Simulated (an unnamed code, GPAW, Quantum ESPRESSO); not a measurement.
# TiS2: valence-band photoemission, part 7 of 8

Aim: the valence spectrum of TiS2 from He I to hard X-rays, and which orbitals make each feature.

unnamed code, Quantum ESPRESSO 7.5 and GPAW 26.7.0; DFT, PBEsol, plane-wave PAW, default files, scalar-relativistic (the session's first sound run).

So far. Step 4 (The same cell in Quantum ESPRESSO): The run ends at a pressure of -2.97 GPa, with forces up to 0.094 eV/Å. Step 7 (Quantum ESPRESSO: bands): Of the bands kept, 5 cross the Fermi level on this path.

### Step 8. GPAW, plane waves

This step: DFT, PBEsol, PAW datasets of GPAW, plane waves, scalar-relativistic (GPAW 26.7.0).

GPAW, with its own PAW datasets and plane waves, is a further check on the main run's cell.

run.py reads:

```python
import json
import numpy as np
from ase import Atoms
from ase.parallel import paropen
from gpaw import GPAW, PW, FermiDirac, Mixer, MixerDif, setup_paths

setup_paths.insert(0, '.')
atoms = Atoms(['Ti', 'Ti', 'Ti', 'S', 'S', 'S', 'S', 'S', 'S'],
              cell=[[3.425742, 0.0, 0.0], [-1.712871, 2.966779, 0.0], [0.0, 0.0, 18.051764]],
              scaled_positions=[[0.333333, 0.666667, 0.163141], [0.333333, 0.666667, 0.837082], [0.333333, 0.666667, 0.499788], [0.0, 0.0, 0.422094], [0.0, 0.0, 0.085595], [0.0, 0.0, 0.759284], [0.666667, 0.333333, 0.240879], [0.666667, 0.333333, 0.914682], [0.666667, 0.333333, 0.577455]],
              pbc=(True, True, True))
params = dict(mode=PW(420),
              xc='PBEsol',
              kpts={'size': (12, 12, 2), 'gamma': True},
              occupations=FermiDirac(0.05),
              nbands=-22,
              maxiter=200,
              txt='gs.txt')
atoms.calc = calc = GPAW(**params)
atoms.get_potential_energy()
ef = calc.get_fermi_level()
nk, ns = len(calc.get_ibz_k_points()), calc.get_number_of_spins()
out = dict(free=atoms.get_potential_energy(force_consistent=True), ef=ef, nel=calc.get_number_of_electrons(), cell=atoms.cell[:], frac=atoms.get_scaled_positions(wrap=False),
           eig=[[calc.get_eigenvalues(k, s) for k in range(nk)] for s in range(ns)], forces=atoms.get_forces(apply_constraint=False))
dense = calc.fixed_density(kpts={'size': (18, 18, 4), 'gamma': True}, txt='dos.txt')
out['eig_dense'] = [[dense.get_eigenvalues(k, s) for k in range(len(dense.get_ibz_k_points()))] for s in range(ns)]
dos = dense.dos(shift_fermi_level=False)
e = ef + np.arange(-28, 12, 0.05)
out['e'], out['dos'] = e - ef, dos.raw_dos(e, width=0.1)
kpts = [[0.0, 0.0, 0.0], [0.05, 0.0, 0.0], [0.1, 0.0, 0.0], [0.15, 0.0, 0.0], ..., [0.333333, 0.333333, 0.0]]  # list cut here
bands = calc.fixed_density(kpts=kpts, symmetry='off', txt='bands.txt', convergence={'bands': -5})
out['band_e'] = [[bands.get_eigenvalues(k, s) for k in range(len(kpts))] for s in range(ns)]
with paropen('out.json', 'w') as f:
    json.dump(out, f, default=lambda a: a.tolist())
```

Run with:

```bash
gpaw-setup -f PBEsol Ti > setup.log
gpaw-setup -f PBEsol S > setup.log
OMP_NUM_THREADS=1 mpirun -n 4 gpaw python run.py > run.log
```

Numbers of over 12 decimals in the logs are rounded to 6 here.

Log:

```text
__  _  _
 | _ |_)|_||  |
 |__||  | ||/\| - 26.7.0

units:  Angstrom and eV
cores:  4
OpenMP: True

Versions:

Paths:

Git-hashes:

OMP_NUM_THREADS: 1

Environment variables:
  GPAW_CPUPY:          False
  GPAW_DEBUG:          False
  GPAW_MPI_BACKEND:    cgpaw
  GPAW_MPI_OPTIONS:    None
  GPAW_NO_C_EXTENSION: False
  GPAW_NO_GPU_MPI:     False
  GPAW_TRACE:          False
  GPAW_USE_GPUS:       False

Input parameters:
  mode=PW(ecut=420.0),
  kpts=MonkhorstPack(size=(12, 12, 2), gamma=True),
  maxiter=200,
  nbands=-22,
  occupations=Occupations(name='fermi-dirac', width=0.05, fixmagmom=False),
  xc=XC(name='PBEsol')

Diagonalizing LCAO Hamiltonian
Converting LCAO to pw mode

            S
         Ti

       S

            S
         Ti

       S

            S
         Ti

       S

Atoms  # Å, Bohr magnetons
|   | symbol |         x |        y |         z |    initial magnetic moments |
|---|--------|-----------|----------|-----------|-----------------------------|
| 0 |     Ti | -0.000002 | 1.977854 |  2.944983 | ( 0.0000,  0.0000,  0.0000) |
| 1 |     Ti | -0.000002 | 1.977854 | 15.110807 | ( 0.0000,  0.0000,  0.0000) |
| 2 |     Ti | -0.000002 | 1.977854 |  9.022055 | ( 0.0000,  0.0000,  0.0000) |
| 3 |      S |  0.000000 | 0.000000 |  7.619541 | ( 0.0000,  0.0000,  0.0000) |
| 4 |      S |  0.000000 | 0.000000 |  1.545141 | ( 0.0000,  0.0000,  0.0000) |
| 5 |      S |  0.000000 | 0.000000 | 13.706416 | ( 0.0000,  0.0000,  0.0000) |
| 6 |      S |  1.712873 | 0.988925 |  4.348291 | ( 0.0000,  0.0000,  0.0000) |
| 7 |      S |  1.712873 | 0.988925 | 16.511624 | ( 0.0000,  0.0000,  0.0000) |
| 8 |      S |  1.712873 | 0.988925 | 10.424081 | ( 0.0000,  0.0000,  0.0000) |

Unit cell  # Å
| periodic |         x |        y |         z |   lengths |     angles |
|----------|-----------|----------|-----------|-----------|------------|
|      yes |  3.425742 | 0.000000 |  0.000000 |  3.425742 |  90.000000 |
|      yes | -1.712871 | 2.966779 |  0.000000 |  3.425741 |  90.000000 |
|      yes |  0.000000 | 0.000000 | 18.051764 | 18.051764 | 120.000005 |

Number of symmetries: 1
Symmetry operations  # r_c * U_cc + t_c -> r_c
|   | kind |            matrix            |
|---|------|------------------------------|
| 0 |  E   |  1, 0, 0,  0, 1, 0,  0, 0, 1 |

BZ-sampling:
  Number of BZ points: 288
  Number of IBZ points: 148

  Monkhorst-Pack size: [12, 12, 2]
  Monkhorst-Pack shift: [0.041667, 0.041667, 0.25]

K-points  # in reciprocal-cell coordinates
|     |                                coordinates |     weight |
|-----|--------------------------------------------|------------|
|   0 | ( -0.00000000,  -0.00000000,   0.00000000) | 0.00347222 |
|   1 | ( -0.00000000,  -0.00000000,   0.50000000) | 0.00347222 |
|   2 | ( -0.00000000,   0.08333333,   0.00000000) | 0.00694444 |
|   3 | ( -0.00000000,   0.08333333,   0.50000000) | 0.00694444 |
|   4 | ( -0.00000000,   0.16666667,   0.00000000) | 0.00694444 |
|   5 | ( -0.00000000,   0.16666667,   0.50000000) | 0.00694444 |
|   6 | ( -0.00000000,   0.25000000,   0.00000000) | 0.00694444 |
|   7 | ( -0.00000000,   0.25000000,   0.50000000) | 0.00694444 |
|   8 | ( -0.00000000,   0.33333333,   0.00000000) | 0.00694444 |
|   9 | ( -0.00000000,   0.33333333,   0.50000000) | 0.00694444 |
| ... |                                            |            |
| 147 | (  0.50000000,   0.50000000,   0.50000000) | 0.00347222 |

Plane wave coefficients: 3624
Cutoff: 420.0 eV

Spin-components: 1 (collinear spins)
Bands:           58
Projectors:      48
Spin-degeneracy: 2
Datatype:        complex128

  Storage: CPU
  Wave functions: 491_279_488 bytes (122_819_872 per core)
  Projectors: 245_639_744 bytes (61_409_936 per core)

Parallelization:
  kpt:    4
  domain: 1
  band:   1

Density:
  Valence electrons: 72.0
  Components: 1
  Grid points: [18 18 90]
  Charge: 0.0  # |e|

Potential:
  Grid points: [18 18 90]

species:
  Ti:
    name:    Titanium
    Z:       22.0
    valence: 12
    core:    10
    charge:  0.0  # [|e|]
    compensation charges:
      type: gauss
      rc: 0.38  # [Å]
      lmax: 2
    cutoffs:
      filter: 2.23  # [Å]
      core: 1.02  # [Å]
    projectors
    | kind |    occ | energy [eV] | rcut [Å] |
    |------|--------|-------------|----------|
    |   3s |  2.000 |     -62.441 |    1.270 |
    |   4s |  2.000 |      -4.477 |    1.270 |
    |   3p |  6.000 |     -38.776 |    1.058 |
    |   4p |  0.000 |      -1.449 |    1.058 |
    |   3d |  2.000 |      -4.275 |    1.058 |
    |    d |        |      22.937 |    1.058 |

    Using partial waves for Ti as LCAO basis

  S:
    name:    Sulfur
    Z:       16.0
    valence: 6
    core:    10
    charge:  0.0  # [|e|]
    compensation charges:
      type: gauss
      rc: 0.24  # [Å]
      lmax: 2
    cutoffs:
      filter: 1.77  # [Å]
      core: 1.66  # [Å]
    projectors
    | kind |    occ | energy [eV] | rcut [Å] |
    |------|--------|-------------|----------|
    |   3s |  2.000 |     -17.192 |    0.974 |
    |   3p |  4.000 |      -6.978 |    0.979 |
    |    s |        |      10.020 |    0.974 |
    |    p |        |      20.234 |    0.979 |
    |    d |        |       0.000 |    0.900 |

    Using partial waves for S as LCAO basis

Reference energy: -134634.438922  # eV

eigensolver:
  PPCG
  Converge bands: occupied
  niter=2

density mixing:
  MSR1-Mixer
  Pratt-step length: 0.05
  Maximum mixing coefficient: 0.75
  Old densities: 10
  SVD Regularization: 0.005
  Good broyden scale: 1.0
  Trust region scale: 1.0
  Backstep threshold: 4.0
  History deletion threshold: 6.0
  Fourier metric: weight=20.0, sigma=0.015

occupation numbers:
  Fermi-Dirac:
    width: 0.0500  # eV

poisson solver:
  ecut: 3360.0  # eV

xc functional:
  name: PBEsol with 2 nearest neighbor stencil

convergence criteria:
- Maximum [total energy] change in last 3 cyles: 0.0005 eV / valence electron
- Maximum integral of absolute [dens]ity change: 0.0001 electrons / valence electron
- Maximum integral of absolute [eigenst]ate change: 4e-08 eV^2 / valence electron
maximum number of iterations: 200

SCF iterations
|iter     |      energy | eigst |  dens |
|---------|-------------|-------|-------|
|iter:   1|  -61.745128 | +0.13 |       |
|iter:   2|  -61.140420 | -1.19 | -1.03 |
|iter:   3|  -59.697631 | -1.17 | -1.13 |
|iter:   4|  -59.491468 | -1.39 | -1.39 |
|iter:   5|  -59.712599 | -1.92 | -1.71 |
|iter:   6|  -59.612047 | -2.04 | -1.75 |
|iter:   7|  -59.507260 | -2.72 | -1.93 |
|iter:   8|  -59.487985 | -3.27 | -2.18 |
|iter:   9|  -59.486477c| -4.00 | -2.68 |
|iter:  10|  -59.485259c| -4.44 | -2.85 |
|iter:  11|  -59.485155c| -5.31 | -3.17 |
|iter:  12|  -59.485121c| -5.54 | -3.47 |
|iter:  13|  -59.485084c| -6.09 | -3.53 |
|iter:  14|  -59.485081c| -7.10 | -4.08c|
|iter:  15|  -59.485087c| -7.57c| -4.39c|

Converged in 15 steps
Energy contributions relative to reference atoms: (reference = -134634.438922)

Energy contributions:
  Kinetic:          49.531521
  Coulomb:         -58.718026
  Zero:              0.517332
  External:          0.000000
  Xc:              -50.811448
  Entropy:          -0.008930
  Spinorbit:         0.000000
  ----------------------------
  Free energy:     -59.489552
  Extrapolated:    -59.485087

dipole moment: (-18.409468, -27.429271, 0.018204)  # |e|*Ang

Fermi level: 5.033
Eigenvalues  # (at kpt = [-0.000, -0.000, 0.000])
| band index |      eig [eV] | occ [0-2] |
|------------|---------------|-----------|
|          0 |       -52.380 |     2.000 |
|        ... |               |           |
|         26 |         2.231 |     2.000 |
|         27 |         3.327 |     2.000 |
|         28 |         3.414 |     2.000 |
|         29 |         4.676 |     1.998 |
|         30 |         5.010 |     1.223 |
|         31 |         5.010 |     1.223 |
|         32 |         5.026 |     1.068 |
|         33 |         5.026 |     1.068 |
|         34 |         5.080 |     0.558 |
|         35 |         5.080 |     0.558 |
|         36 |         5.475 |     0.000 |
|         37 |         5.475 |     0.000 |
|         38 |         5.475 |     0.000 |
|         39 |         5.476 |     0.000 |
|         40 |         5.484 |     0.000 |
|         41 |         5.484 |     0.000 |
|        ... |               |           |
|         57 |        14.515 |     0.000 |

No gap
No difference between direct/indirect transitions

Forces  # eV/Ang
|        x |        y |        z |
|----------|----------|----------|
|  0.00000 | -0.00000 |  0.02327 |  # Ti   0
|  0.00001 | -0.00000 | -0.02385 |  # Ti   1
|  0.00001 | -0.00000 | -0.00318 |  # Ti   2
|  0.00001 | -0.00003 |  0.03045 |  # S    3
|  0.00001 | -0.00003 |  0.00988 |  # S    4
|  0.00001 | -0.00003 |  0.03906 |  # S    5
| -0.00001 |  0.00003 | -0.02702 |  # S    6
| -0.00001 |  0.00003 | -0.02209 |  # S    7
| -0.00001 |  0.00003 | -0.02662 |  # S    8

  Init:     6.048  # ╸
  Forces:   0.855  #

Max RSS: 1326.562  # MiB
```

Numbers from this step:

- free energy: -59.4896 eV
- Fermi energy: 5.033 eV
- DOS at the Fermi level: 0.669 states/eV/cell

The electronic bands at the labelled points (eV, zero at the Fermi level; # counts the bands kept):

| point | #21 | #22 | #23 | #24 | #25 | #26 | #27 | #28 |
| --- | --- | --- | --- | --- | --- | --- | --- | --- |
| Γ | -0.01 | -0.01 | 0.05 | 0.05 | 0.44 | 0.44 | 0.44 | 0.44 |
| halfway | -1.24 | -1.18 | -0.88 | -0.73 | 0.35 | 0.44 | 0.46 | 1.45 |
| M | -1.62 | -1.51 | -1.40 | -1.38 | 0.07 | 0.08 | 0.22 | 1.48 |
| halfway | -2.25 | -2.20 | -1.86 | -1.82 | 0.69 | 0.70 | 0.85 | 1.55 |
| K | -2.30 | -2.29 | -2.27 | -2.27 | 1.07 | 1.08 | 1.08 | 1.56 |
| halfway | -1.98 | -1.10 | -1.08 | -0.86 | 0.72 | 0.82 | 0.83 | 1.27 |
| Γ | -0.01 | -0.01 | 0.05 | 0.05 | 0.44 | 0.44 | 0.44 | 0.44 |
| halfway | 0.01 | 0.01 | 0.04 | 0.04 | 0.44 | 0.44 | 0.45 | 0.45 |
| A | 0.02 | 0.02 | 0.03 | 0.03 | 0.44 | 0.44 | 0.45 | 0.45 |
| halfway | -1.22 | -1.19 | -1.02 | -0.63 | 0.35 | 0.41 | 0.49 | 1.45 |
| L | -1.48 | -1.46 | -1.44 | -1.35 | 0.00 | 0.17 | 0.19 | 1.48 |
| halfway | -2.21 | -2.09 | -2.06 | -1.73 | 0.63 | 0.80 | 0.81 | 1.55 |
| H | -2.41 | -2.41 | -2.21 | -2.21 | 1.07 | 1.08 | 1.09 | 1.52 |
| halfway | -1.99 | -1.19 | -0.93 | -0.92 | 0.75 | 0.76 | 0.87 | 1.22 |
| A | 0.02 | 0.02 | 0.03 | 0.03 | 0.44 | 0.44 | 0.45 | 0.45 |
| jump to L | -1.48 | -1.46 | -1.44 | -1.35 | 0.00 | 0.17 | 0.19 | 1.48 |
| halfway | -1.50 | -1.50 | -1.43 | -1.36 | 0.02 | 0.13 | 0.21 | 1.48 |
| M | -1.62 | -1.51 | -1.40 | -1.38 | 0.07 | 0.08 | 0.22 | 1.48 |
| jump to H | -2.41 | -2.41 | -2.21 | -2.21 | 1.07 | 1.08 | 1.09 | 1.52 |
| halfway | -2.35 | -2.35 | -2.23 | -2.23 | 1.07 | 1.08 | 1.09 | 1.53 |
| K | -2.30 | -2.29 | -2.27 | -2.27 | 1.07 | 1.08 | 1.08 | 1.56 |

The DOS has structure finer than the step of the table below, so its rows give means over 0.5 eV, whole bins alone (the curve runs from -14.8 to 5.8 eV). Peaks (eV: height): -11.90: 22.9, -4.20: 13.5, -2.70: 25.7, -1.50: 10.1, 0.70: 10.2, 1.50: 22.3, 3.50: 11.5.

The DOS by E, zero at the Fermi level; means over each step:

| E (eV) | DOS (states/eV/cell) |
| --- | --- |
| -14.5 | 0 |
| -14.0 | 0.00340 |
| -13.5 | 1.07 |
| -13.0 | 2.26 |
| -12.5 | 3.94 |
| -12.0 | 15.5 |
| -11.5 | 1.27 |
| -11.0 | 0 |
| -10.5 | 0 |
| -10.0 | 0 |
| -9.5 | 0 |
| -9.0 | 0 |
| -8.5 | 0 |
| -8.0 | 0 |
| -7.5 | 0 |
| -7.0 | 0 |
| -6.5 | 0 |
| -6.0 | 0 |
| -5.5 | 0.222 |
| -5.0 | 3.23 |
| -4.5 | 7.06 |
| -4.0 | 9.73 |
| -3.5 | 5.52 |
| -3.0 | 11.5 |
| -2.5 | 12.3 |
| -2.0 | 7.07 |
| -1.5 | 8.35 |
| -1.0 | 4.60 |
| -0.5 | 2.03 |
| 0.0 | 1.41 |
| 0.5 | 7.01 |
| 1.0 | 6.01 |
| 1.5 | 15.5 |
| 2.0 | 6.39 |
| 2.5 | 0.333 |
| 3.0 | 8.24 |
| 3.5 | 10.5 |
| 4.0 | 4.87 |
| 4.5 | 0.0984 |
| 5.0 | 0 |
| 5.5 | 0.118 |

(Continued in part 8 of 8.)

[Logs are printed without paths, hosts, clocks, repeated set-up lines and the standing remarks that a program may print on its own settings, such as how far it seeks lower states.]

[Hosts, paths, dates, database ids (printed as entryN), source tags and the programs' standing remarks are cut or masked in the printed files.]

[Maps of the electrostatic potential energy from the unnamed code leave out the sawtooth potential of an applied field or a dipole correction, so their vacuum need not be flat; work functions include it.]

[Peak lists hold at most the 14 tallest peaks of each spectrum; further lines can be left out.]
